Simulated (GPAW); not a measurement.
**TiO2 (Rutile): what the settings do to the optical spectrum**

How far do the settings move the optical read-outs of TiO2 (Rutile)?

Main program and level: GPAW 26.7.0; DFT, PBE, plane-wave PAW (GPAW data sets), scalar-relativistic, RPA, optical limit.

### Step 1. The starting structure

The structure is tetragonal, space group P4_2/mnm (No. 136). The conventional cell has a = 4.592 Å, b = 4.592 Å, c = 2.957 Å, α = 90.00°, β = 90.00°, γ = 90.00°. Nearest to Ti lie 6 O at 1.95 to 1.98 Å. O has 3 Ti at 1.95 to 1.98 Å nearest. Farther neighbours and most contacts between anions are not listed.

Coordinates:

```cif
data_structure
_symmetry_space_group_name_H-M 'P4_2/mnm'
_symmetry_Int_Tables_number 136
_cell_length_a 4.5922
_cell_length_b 4.5922
_cell_length_c 2.9574
_cell_angle_alpha 90.000
_cell_angle_beta 90.000
_cell_angle_gamma 90.000
_cell_volume 62.37
loop_
_atom_site_label
_atom_site_type_symbol
_atom_site_symmetry_multiplicity
_atom_site_Wyckoff_symbol
_atom_site_fract_x
_atom_site_fract_y
_atom_site_fract_z
_atom_site_occupancy
Ti1 Ti 2 a 0.50000 0.50000 0.50000 1
O1 O 4 f 0.80496 0.19504 0.50000 1
```

### Step 2. Ground state

First the ground state: is it a metal or has it a gap?

This step: DFT, PBE, plane-wave PAW (GPAW data sets), scalar-relativistic, ground state (GPAW 26.7.0).

Contents of gs.py:

```python
from ase import Atoms
from ase.dft.bandgap import bandgap
from gpaw import GPAW, PW, FermiDirac

atoms = Atoms(['Ti', 'Ti', 'O', 'O', 'O', 'O'],
              cell=[[4.592200000000, 0.000000000000, 0.000000000000],
                    [0.000000000000, 4.592200000000, 0.000000000000],
                    [0.000000000000, 0.000000000000, 2.957400000000]],
              scaled_positions=[[0.500000000000, 0.500000000000, 0.500000000000],
                                [0.000000000000, 0.000000000000, 0.000000000000],
                                [0.804960000000, 0.195040000000, 0.500000000000],
                                [0.695040000000, 0.695040000000, 0.000000000000],
                                [0.195040000000, 0.804960000000, 0.500000000000],
                                [0.304960000000, 0.304960000000, 0.000000000000]],
              pbc=[True, True, True])
atoms.calc = GPAW(mode=PW(500), xc='PBE', kpts={'size': (5, 5, 8), 'gamma': True},
                  occupations=FermiDirac(0.05), maxiter=150, txt='gs.txt')
print('energy (eV)', atoms.get_potential_energy())
print('Fermi level (eV)', atoms.calc.get_fermi_level())
print('valence electrons', atoms.calc.get_number_of_electrons())
print('gap (eV)', bandgap(atoms.calc, output=None)[0])
print('direct gap (eV)', bandgap(atoms.calc, direct=True, output=None)[0])
atoms.calc.write('gs.gpw')
```

Launch:

```console
$ OMP_NUM_THREADS=1 python gs.py
```

Numbers of over 12 decimals in the logs are rounded to 6 here.

What it wrote:

```text
__  _  _
 | _ |_)|_||  |
 |__||  | ||/\| - 26.7.0

Versions:
  Python: 3.12.14
  ASE:    3.29.0
  Numpy:  2.5.5
  Scipy:  1.18.1
  Libxc:  7.0.0

Input parameters:
  mode=PW(ecut=500.0),
  kpts=MonkhorstPack(size=(5, 5, 8), gamma=True),
  maxiter=150,
  occupations=Occupations(name='fermi-dirac', width=0.05, fixmagmom=False),
  xc=XC(name='PBE')

Diagonalizing LCAO Hamiltonian
Converting LCAO to pw mode
[...]
|         16 |         1.840 |     2.000 |
|         17 |         3.114 |     2.000 |
[...]
|         31 |        12.335 |     0.000 |
|         32 |        13.480 |     0.000 |

Gap: 1.886 eV
Transition (v -> c):
  (s=0, k=0, n=23, [0.00, 0.00, 0.00]) -> (s=0, k=0, n=24, [0.00, 0.00, 0.00])
No difference between direct/indirect transitions

--- standard output ---
energy (eV) -50.416447
Fermi level (eV) 6.572497
valence electrons 48.0
gap (eV) 1.886423
direct gap (eV) 1.886423
[key lines of the parts left out:]
Converged in 12 steps
Free energy:     -50.416447
dipole moment: (-14.810615, -14.810615, -26.170882)  # |e|*Ang
```

Wall time 34 s (1 thread of Intel Xeon Platinum 8375C at 2.90GHz (Ice Lake), shared host); peak memory 0.2 GiB.

Numbers from this step:

* energy: -50.4164 eV
* Fermi energy: 6.572 eV
* gap on the k-mesh: 1.886 eV
* direct gap on the mesh: 1.886 eV
* electrons: 48

There is a gap, 1.89 eV on this mesh (points off the mesh can give less), so no carriers' term is needed.

### Step 3. Bands for the response

The response needs many more empty bands than the density does.

This step: DFT, PBE, plane-wave PAW (GPAW data sets), scalar-relativistic, bands at fixed density (GPAW 26.7.0).

Contents of nscf.py:

```python
from ase.dft.bandgap import bandgap
from gpaw import GPAW, FermiDirac

calc = GPAW('gs.gpw').fixed_density(kpts={'size': (6, 6, 10), 'gamma': True}, nbands=60, convergence={'bands': 54},
                                    occupations=FermiDirac(0.001), txt='nscf.txt')
print('gap (eV)', bandgap(calc, output=None)[0])
print('direct gap (eV)', bandgap(calc, direct=True, output=None)[0])
print('top band over the Fermi level (eV)', min(calc.get_eigenvalues(kpt=k)[53] for k in range(len(calc.get_ibz_k_points()))) - calc.get_fermi_level())
calc.write('full.gpw', mode='all')
```

Launch:

```console
$ OMP_NUM_THREADS=1 python nscf.py
```

What it wrote:

```text
Diagonalizing LCAO Hamiltonian
Converting LCAO to pw mode
convergence criteria:
- Maximum integral of absolute [eigenst]ate change: 4e-08 eV^2 / valence electron
maximum number of iterations: 150

SCF iterations
|iter     |      energy | eigst |  dens |
|iter:   1||             | +2.69 |       |
|iter:   2||             | +1.54 |       |
|iter:   3||             | +0.24 |       |
[...]
|iter:   9||             | -6.22 |       |
|iter:  10||             | -7.14 |       |
|iter:  11||             | -7.86c|       |
SCF steps: 11
  __  _  _
 | _ |_)|_||  |
 |__||  | ||/\| - 26.7.0

Versions:
  Python: 3.12.14
  ASE:    3.29.0
  Numpy:  2.5.5
  Scipy:  1.18.1
  Libxc:  7.0.0

Input parameters:
  mode=PW(ecut=500.0),
  convergence={'bands': 54},
  gpts=array([24, 24, 16]),
  kpts=MonkhorstPack(size=(6, 6, 10), gamma=True),
  maxiter=150,
  nbands=60,
  occupations=Occupations(name='fermi-dirac', width=0.001, fixmagmom=False),
  parallel={},
  xc=XC(name='PBE')

--- standard output ---
gap (eV) 1.886423
direct gap (eV) 1.886423
top band over the Fermi level (eV) 25.292348
```

Elapsed: 83 s, on 1 thread; peak memory 0.32 GiB.

### Step 4. Dielectric function, RPA

Transitions between filled and empty bands, summed over the zone, give the optical response, so mesh, band count and broadening shape it.

The induced potential is part of this response.

This step: DFT, PBE, plane-wave PAW (GPAW data sets), scalar-relativistic, RPA, optical limit (GPAW 26.7.0).

Contents of df.py:

```python
from gpaw.response.df import DielectricFunction

df = DielectricFunction('full.gpw', frequencies={'type': 'nonlinear', 'domega0': 0.03, 'omega2': 8},
                        ecut=50,
                        eta=0.15,
                        nbands=54,
                        txt='df.txt')
for direction in ['x', 'z']:
    df.get_dielectric_function(xc='RPA', direction=direction, filename=f'df_{direction}.csv')
```

Launch:

```console
$ OMP_NUM_THREADS=1 python df.py
```

What it wrote:

```text
Using integrator: PointIntegrator
NonLinearFrequencyDescriptor(from 0.000 to 86.247 eV, 527 points)
Nonperiodic BCs:  [False False False]
Using integrator: PointIntegrator
NonLinearFrequencyDescriptor(from 0.000 to 86.247 eV, 527 points)
Nonperiodic BCs:  [False False False]

Calculating chi0 body with:
    Ground state adapter containing:
    Number of spins: 1
    Number of kpoints: 360
    Number of irreducible kpoints: 78
    Number of completely occupied states: 24
    Number of partially occupied states: 24

    Linear response parametrization:
    q_c: [0.0, 0.0, 0.0]
[...]
Calculating chi0 optical extensions with:
    Ground state adapter containing:
    Number of spins: 1
    Number of kpoints: 360
    Number of irreducible kpoints: 78
    Number of completely occupied states: 24
    Number of partially occupied states: 24

    Linear response parametrization:
    Number of frequency points: 527
    Planewave cutoff: 50.0
    Number of bands: 54
    Number of planewaves: 47
    Broadening (eta): 0.15
Integrating chi0 head and wings.

Symmetries of q_c:
    Direct symmetries (Uq -> q): 8
    Indirect symmetries (TUq -> q): 0
In total 8 allowed symmetries.

78 groups of equivalent kpoints. 78.333333% reduction.

Integral kind: spectral function wings
```

Wall time 20 s (1 thread); peak memory 0.29 GiB.

Read-outs, printed or worked out from the files:

| Quantity | Value |
| --- | --- |
| electronic dielectric constant ε∞, mean over x, y and z (by symmetry where fewer were run) | 6.974 |

Sum at mesh points, not converged in k; values under the direct gap are tails of Lorentzian lines. Im ε against photon energy; read off at these points:

| photon energy (eV) | E ∥ x | E ∥ z |
| --- | --- | --- |
| 0.00 | 0 | 0 |
| 0.50 | 0.0427 | 0.0542 |
| 1.00 | 0.0970 | 0.124 |
| 1.50 | 0.187 | 0.239 |
| 2.00 | 0.413 | 0.517 |
| 2.50 | 1.41 | 2.18 |
| 3.00 | 6.86 | 8.01 |
| 3.50 | 7.36 | 9.39 |
| 3.81 | 7.23 | 10.5 |
| 3.94 | 7.64 | 10.3 |
| 4.00 | 7.59 | 10.1 |
| 4.50 | 7.40 | 7.13 |
| 5.00 | 5.30 | 5.09 |
| 5.50 | 3.79 | 3.88 |
| 6.00 | 3.32 | 4.81 |
| 6.50 | 3.70 | 4.92 |
| 7.00 | 5.22 | 6.41 |
| 7.44 | 5.45 | 11.4 |
| 7.50 | 5.67 | 11.4 |
| 8.00 | 5.04 | 7.50 |
| 8.50 | 3.55 | 5.35 |
| 9.00 | 2.02 | 3.58 |
| 9.50 | 1.86 | 2.75 |
| 10.00 | 1.63 | 1.71 |
| 10.50 | 1.39 | 1.11 |
| 11.00 | 1.24 | 0.855 |
| 11.50 | 1.24 | 0.630 |
| 12.00 | 1.19 | 0.563 |
| 12.50 | 1.14 | 0.716 |
| 13.00 | 1.57 | 0.809 |
| 13.50 | 1.38 | 0.687 |

The most distinct maxima of the Im ε (E ∥ x) lie at 3.94 and 7.55 eV, the highest at 3.94 eV. 

### Step 5. Scissors of 0.4 eV

The gap is opened by hand; the transitions move up and the static response falls.

df.py: that of step 4 with these lines changed.

```diff
@@ -6,2 +6,3 @@
                         nbands=54,
+                        eshift=0.4,
                         txt='df.txt')
```

Launch:

```console
$ OMP_NUM_THREADS=1 python df.py
```

What it wrote:

```text
Using integrator: PointIntegrator
NonLinearFrequencyDescriptor(from 0.000 to 86.247 eV, 527 points)
Nonperiodic BCs:  [False False False]
Using integrator: PointIntegrator
NonLinearFrequencyDescriptor(from 0.000 to 86.247 eV, 527 points)
Nonperiodic BCs:  [False False False]

Calculating chi0 body with:
    Ground state adapter containing:
    Number of spins: 1
    Number of kpoints: 360
    Number of irreducible kpoints: 78
    Number of completely occupied states: 24
    Number of partially occupied states: 24

    Linear response parametrization:
    q_c: [0.0, 0.0, 0.0]
[...]
Calculating chi0 optical extensions with:
    Ground state adapter containing:
    Number of spins: 1
    Number of kpoints: 360
    Number of irreducible kpoints: 78
    Number of completely occupied states: 24
    Number of partially occupied states: 24

    Linear response parametrization:
    Number of frequency points: 527
    Planewave cutoff: 50.0
    Number of bands: 54
    Number of planewaves: 47
    Broadening (eta): 0.15
Integrating chi0 head and wings.

Symmetries of q_c:
    Direct symmetries (Uq -> q): 8
    Indirect symmetries (TUq -> q): 0
In total 8 allowed symmetries.

78 groups of equivalent kpoints. 78.333333% reduction.

Integral kind: spectral function wings
```

It took 19 s on 1 thread; peak memory 0.29 GiB.

Read-outs, printed or worked out from the files:

```
electronic dielectric constant ε∞, mean over x, y and z (by symmetry where fewer were run) : 6.536
```

The runs together, line E ∥ x. The Im ε, E ∥ x by photon energy; read off at these points:

| photon energy (eV) | base run | scissors of 0.4 eV |
| --- | --- | --- |
| 0.00 | 0 | 0 |
| 0.50 | 0.0427 | 0.0312 |
| 1.00 | 0.0970 | 0.0687 |
| 1.50 | 0.187 | 0.123 |
| 2.00 | 0.413 | 0.224 |
| 2.50 | 1.41 | 0.522 |
| 3.00 | 6.86 | 2.04 |
| 3.50 | 7.36 | 6.84 |
| 3.94 | 7.64 | 7.32 |
| 4.00 | 7.59 | 7.14 |
| 4.33 | 7.13 | 7.64 |
| 4.50 | 7.40 | 7.26 |
| 5.00 | 5.30 | 7.06 |
| 5.50 | 3.79 | 4.92 |
| 6.00 | 3.32 | 3.70 |
| 6.50 | 3.70 | 3.41 |
| 7.00 | 5.22 | 3.75 |
| 7.50 | 5.67 | 5.47 |
| 8.00 | 5.04 | 5.78 |
| 8.50 | 3.55 | 4.77 |
| 9.00 | 2.02 | 3.35 |
| 9.50 | 1.86 | 1.91 |
| 10.00 | 1.63 | 1.82 |
| 10.50 | 1.39 | 1.58 |
| 11.00 | 1.24 | 1.37 |
| 11.50 | 1.24 | 1.22 |
| 12.00 | 1.19 | 1.27 |
| 12.50 | 1.14 | 1.24 |
| 13.00 | 1.57 | 1.19 |
| 13.50 | 1.38 | 1.67 |

ε∞ goes from 6.97 to 6.54, at about the same cost with the bands' step included (this step alone took 19 s, against 20 s).

### Step 6. Scissors of 0.8 eV

A scissors shift moves all empty bands up rigidly, as a cheap stand-in for the quasiparticle correction.

df.py: that of step 5 with these lines changed.

```diff
@@ -6,3 +6,3 @@
                         nbands=54,
-                        eshift=0.4,
+                        eshift=0.8,
                         txt='df.txt')
```

Launch:

```console
$ OMP_NUM_THREADS=1 python df.py
```

What it wrote:

```text
Using integrator: PointIntegrator
NonLinearFrequencyDescriptor(from 0.000 to 86.247 eV, 527 points)
Nonperiodic BCs:  [False False False]
Using integrator: PointIntegrator
NonLinearFrequencyDescriptor(from 0.000 to 86.247 eV, 527 points)
Nonperiodic BCs:  [False False False]

Calculating chi0 body with:
    Ground state adapter containing:
    Number of spins: 1
    Number of kpoints: 360
    Number of irreducible kpoints: 78
    Number of completely occupied states: 24
    Number of partially occupied states: 24

    Linear response parametrization:
    q_c: [0.0, 0.0, 0.0]
[...]
Calculating chi0 optical extensions with:
    Ground state adapter containing:
    Number of spins: 1
    Number of kpoints: 360
    Number of irreducible kpoints: 78
    Number of completely occupied states: 24
    Number of partially occupied states: 24

    Linear response parametrization:
    Number of frequency points: 527
    Planewave cutoff: 50.0
    Number of bands: 54
    Number of planewaves: 47
    Broadening (eta): 0.15
Integrating chi0 head and wings.

Symmetries of q_c:
    Direct symmetries (Uq -> q): 8
    Indirect symmetries (TUq -> q): 0
In total 8 allowed symmetries.

78 groups of equivalent kpoints. 78.333333% reduction.

Integral kind: spectral function wings
```

Wall time 19 s (1 thread); peak memory 0.29 GiB.

Read-outs, printed or worked out from the files:

| Quantity | Value |
| --- | --- |
| electronic dielectric constant ε∞, mean over x, y and z (by symmetry where fewer were run) | 6.168 |

The runs together, line E ∥ x. Table of Im ε, E ∥ x by photon energy; read off at these points:

| photon energy (eV) | base run | scissors of 0.8 eV |
| --- | --- | --- |
| 0.00 | 0 | 0 |
| 0.50 | 0.0427 | 0.0237 |
| 1.00 | 0.0970 | 0.0511 |
| 1.50 | 0.187 | 0.0879 |
| 2.00 | 0.413 | 0.146 |
| 2.50 | 1.41 | 0.263 |
| 3.00 | 6.86 | 0.646 |
| 3.50 | 7.36 | 2.90 |
| 3.94 | 7.64 | 6.82 |
| 4.00 | 7.59 | 6.82 |
| 4.50 | 7.40 | 6.95 |
| 4.75 | 6.44 | 7.66 |
| 5.00 | 5.30 | 7.03 |
| 5.50 | 3.79 | 6.69 |
| 6.00 | 3.32 | 4.51 |
| 6.50 | 3.70 | 3.52 |
| 7.00 | 5.22 | 3.54 |
| 7.50 | 5.67 | 4.03 |
| 8.00 | 5.04 | 5.42 |
| 8.39 | 3.77 | 5.83 |
| 8.50 | 3.55 | 5.50 |
| 9.00 | 2.02 | 4.54 |
| 9.50 | 1.86 | 3.04 |
| 10.00 | 1.63 | 1.89 |
| 10.50 | 1.39 | 1.85 |
| 11.00 | 1.24 | 1.53 |
| 11.50 | 1.24 | 1.36 |
| 12.00 | 1.19 | 1.16 |
| 12.50 | 1.14 | 1.28 |
| 13.00 | 1.57 | 1.19 |
| 13.50 | 1.38 | 1.24 |

ε∞ goes from 6.97 to 6.17, at about the same cost with the bands' step included (this step alone took 19 s, against 20 s).

### Step 7. Scissors of 1.2 eV

df.py: that of step 6 with these lines changed.

```diff
@@ -6,3 +6,3 @@
                         nbands=54,
-                        eshift=0.8,
+                        eshift=1.2,
                         txt='df.txt')
```

Launch:

```console
$ OMP_NUM_THREADS=1 python df.py
```

What it wrote:

```text
Using integrator: PointIntegrator
NonLinearFrequencyDescriptor(from 0.000 to 86.247 eV, 527 points)
Nonperiodic BCs:  [False False False]
Using integrator: PointIntegrator
NonLinearFrequencyDescriptor(from 0.000 to 86.247 eV, 527 points)
Nonperiodic BCs:  [False False False]

Calculating chi0 body with:
    Ground state adapter containing:
    Number of spins: 1
    Number of kpoints: 360
    Number of irreducible kpoints: 78
    Number of completely occupied states: 24
    Number of partially occupied states: 24

    Linear response parametrization:
    q_c: [0.0, 0.0, 0.0]
[...]
Calculating chi0 optical extensions with:
    Ground state adapter containing:
    Number of spins: 1
    Number of kpoints: 360
    Number of irreducible kpoints: 78
    Number of completely occupied states: 24
    Number of partially occupied states: 24

    Linear response parametrization:
    Number of frequency points: 527
    Planewave cutoff: 50.0
    Number of bands: 54
    Number of planewaves: 47
    Broadening (eta): 0.15
Integrating chi0 head and wings.

Symmetries of q_c:
    Direct symmetries (Uq -> q): 8
    Indirect symmetries (TUq -> q): 0
In total 8 allowed symmetries.

78 groups of equivalent kpoints. 78.333333% reduction.

Integral kind: spectral function wings
```

Run time: 19 s. Hardware: 1 thread; peak memory 0.29 GiB.

Numbers from this step:

```
electronic dielectric constant ε∞, mean over x, y and z (by symmetry where fewer were run) : 5.853
```

The runs together, line E ∥ x. Im ε, E ∥ x against photon energy; read off at these points:

| photon energy (eV) | base run | scissors of 1.2 eV |
| --- | --- | --- |
| 0.00 | 0 | 0 |
| 0.50 | 0.0427 | 0.0185 |
| 1.00 | 0.0970 | 0.0393 |
| 1.50 | 0.187 | 0.0658 |
| 2.00 | 0.413 | 0.104 |
| 2.50 | 1.41 | 0.168 |
| 3.00 | 6.86 | 0.308 |
| 3.50 | 7.36 | 0.807 |
| 3.94 | 7.64 | 3.34 |
| 4.00 | 7.59 | 4.18 |
| 4.50 | 7.40 | 6.98 |
| 5.00 | 5.30 | 7.22 |
| 5.17 | 4.62 | 7.66 |
| 5.50 | 3.79 | 7.14 |
| 6.00 | 3.32 | 6.17 |
| 6.50 | 3.70 | 4.11 |
| 7.00 | 5.22 | 3.41 |
| 7.50 | 5.67 | 3.64 |
| 8.00 | 5.04 | 4.47 |
| 8.50 | 3.55 | 5.26 |
| 8.77 | 2.76 | 5.81 |
| 9.00 | 2.02 | 5.26 |
| 9.50 | 1.86 | 4.16 |
| 10.00 | 1.63 | 2.64 |
| 10.50 | 1.39 | 1.96 |
| 11.00 | 1.24 | 1.84 |
| 11.50 | 1.24 | 1.46 |
| 12.00 | 1.19 | 1.33 |
| 12.50 | 1.14 | 1.13 |
| 13.00 | 1.57 | 1.27 |
| 13.50 | 1.38 | 1.12 |

ε∞ goes from 6.97 to 5.85, at about the same cost with the bands' step included (this step alone took 19 s, against 20 s).

The most distinct maxima of the Im ε, E ∥ x (base run) lie at 3.94 and 7.55 eV, the highest at 3.94 eV. 

(Part 1 of 2 ends here.)

[Machine, clock and banner lines and Python warnings are left out of the logs.]

[Logs are printed without paths, hosts, clocks, repeated set-up lines and the standing remarks that a program may print on its own settings, such as how far it seeks lower states.]

[Hosts, paths, dates, database ids (printed as entryN), source tags and the programs' standing remarks are cut or masked in the printed files.]
